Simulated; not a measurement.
# BN (F-43m): modes against uniaxial strain along [110], part 3 of 3

Wanted: the shifts of the zone-centre modes of BN (F-43m) with strain.

DFT LDA, scalar-relativistic, plane waves, PAW; PAW set soft_1.

So far, highest optical mode at the zone centre (no LO-TO term) (cm⁻¹): step 5 (zone-centre response at rest) 1067; step 7 (strain 4 %) 1077; step 9 (strain -4 %) 1160.

## (10) All members side by side (continued)

Stress is positive in compression; energies are extrapolated to zero smearing, and E0 is that at rest; the axis is the direction of the strain; the edges not held and the atoms are relaxed in each cell. State of the crystal along the series:

```
strain (%)  stress along the axis (GPa)  free strain along [-110] (%)  free strain along [001] (%)  E - E0 (meV/atom)  gap on mesh (eV)  ε∞ along the axis  ε∞ across the axis, mean  ε0 along the axis  ε0 across the axis, mean  largest Born charge in size, a third of the trace (e)  top mode with the field, highest of q along x, y and z (cm⁻¹)
        -4                        42.41                      -0.06781                       0.9425              29.31             3.954              4.407                     4.627              6.175                     6.859                                                  1.867                                                           1342
        -3                        30.85                      -0.04792                       0.7057              16.14             4.077              4.442                      4.61              6.295                     6.829                                                  1.869                                                           1330
        -2                        19.94                      -0.03027                       0.4695              7.011              4.19               4.48                     4.594              6.428                       6.8                                                  1.871                                                           1318
        -1                        9.666                      -0.01431                       0.2338              1.704             4.295              4.521                     4.579              6.578                     6.771                                                  1.874                                                           1307
         0                    -0.007875                             0                            0                  0             4.389              4.566                     4.566              6.744                     6.744                                                  1.877                                                           1296
         1                       -9.097                       0.01108                      -0.2341              1.641             4.239              4.614                     4.554               6.93                     6.718                                                  1.881                                                           1287
         2                       -17.62                       0.02118                      -0.4663              6.422             4.085              4.665                     4.543              7.137                     6.693                                                  1.886                                                           1279
         3                       -25.61                       0.02907                      -0.6969              14.13             3.927               4.72                     4.534              7.368                     6.671                                                  1.892                                                           1272
         4                       -33.06                       0.03557                      -0.9259              24.56             3.768              4.778                     4.526              7.628                     6.651                                                  1.898                                                           1266
```

Without the LO-TO term; optical modes are counted from below at rest and tracked from member to member by their patterns, and modes that stay within 0.3 cm⁻¹ of each other stand once; labels, where given, are those at rest; the edges not held and the atoms are relaxed in each cell. Optical modes along the series:

```
strain (%)  optical mode 1 T2, moving along [110] (cm⁻¹)  optical mode 2 T2, moving along [001] (cm⁻¹)  optical mode 3 T2, moving along [-110] (cm⁻¹)
        -4                                          1160                                          1100                                           1063
        -3                                          1138                                          1091                                           1064
        -2                                          1115                                          1082                                           1064
        -1                                          1091                                          1074                                           1065
         0                                          1067                                          1067                                           1067
         1                                          1041                                          1059                                           1069
         2                                          1015                                          1052                                           1071
         3                                         987.9                                          1045                                           1074
         4                                         959.9                                          1039                                           1077
```

Value and slope at zero strain of a cubic (a lower polynomial where under five rows exist) through the rows within 2 % of rest. Slopes at rest:

| mode | frequency (cm⁻¹) | shift per percent of strain (cm⁻¹) | shift per GPa of compressive stress (cm⁻¹) |
| --- | --- | --- | --- |
| optical mode 1 T2, moving along [110] | 1067 | -25.04 | 2.67 |
| optical mode 2 T2, moving along [001] | 1067 | -7.56 | 0.81 |
| optical mode 3 T2, moving along [-110] | 1067 | 1.7 | -0.18 |

## (11) Outcome

```
members                                                          : 9
highest optical mode at the zone centre (no LO-TO term), at rest : 1067 cm⁻¹
Young’s modulus along [110]                                      : 938 GPa
optical mode 1 T2, moving along [110], shift per percent         : -25.04 cm⁻¹
optical mode 2 T2, moving along [001], shift per percent         : -7.56 cm⁻¹
optical mode 3 T2, moving along [-110], shift per percent        : 1.70 cm⁻¹
```

What this shows: The stress changes by 9.38 GPa for each percent, a Young’s modulus of 938 GPa along [110]. For each percent the free edges respond with 0.01 % along [-110] and -0.23 % along [001]. The strain lowers the symmetry: the level at 1066.7 cm⁻¹ splits, into 1159.7, 1099.6 and 1063.3 cm⁻¹ at -4 %. Within 2 % of rest optical mode 3 T2, moving along [-110] bends away from a straight line, so a single slope holds only near rest. The fastest shift in the table of slopes is -25.0 cm⁻¹ for each percent (optical mode 1 T2, moving along [110]), or 2.7 cm⁻¹ for each GPa of compressive stress. For small strain, the measured shift of a line that Raman or infrared light can see, divided by its slope, estimates the stress, if the state of stress is of this kind. For infrared-active modes these slopes hold for the transverse lines; longitudinal ones carry the field and shift otherwise. These are harmonic frequencies at zero temperature: anharmonic shifts, linewidths and thermal expansion are left out. The PAW files were made for PBE; the program adapts parts of them to the functional of the run, but their partial waves stay those of PBE, an approximation that was not tested in this session. Only the zone centre was solved, so an instability at another wavevector cannot show here.

Wall times in the study that this comes from, which may hold more runs than are used here (LDA, BN, 2 atoms, cutoff 420 eV), all on 4 threads of Arm Neoverse V1, shared host:

| run | k-mesh | runs | wall time |
| --- | --- | --- | --- |
| cell relaxation | 10×10×10 | 1 | 1.3 s |
| cell relaxation | 12×12×12 | 10 | 0.9 to 9.6 s each |
| DFPT phonons | 12×12×12 | 9 | 4 to 19 s each |

[Logs are printed without paths, hosts, clocks, repeated set-up lines and the standing remarks that a program may print on its own settings, such as how far it seeks lower states.]

[Hosts, paths, dates, database ids (printed as entryN), source tags and the programs' standing remarks are cut or masked in the printed files.]
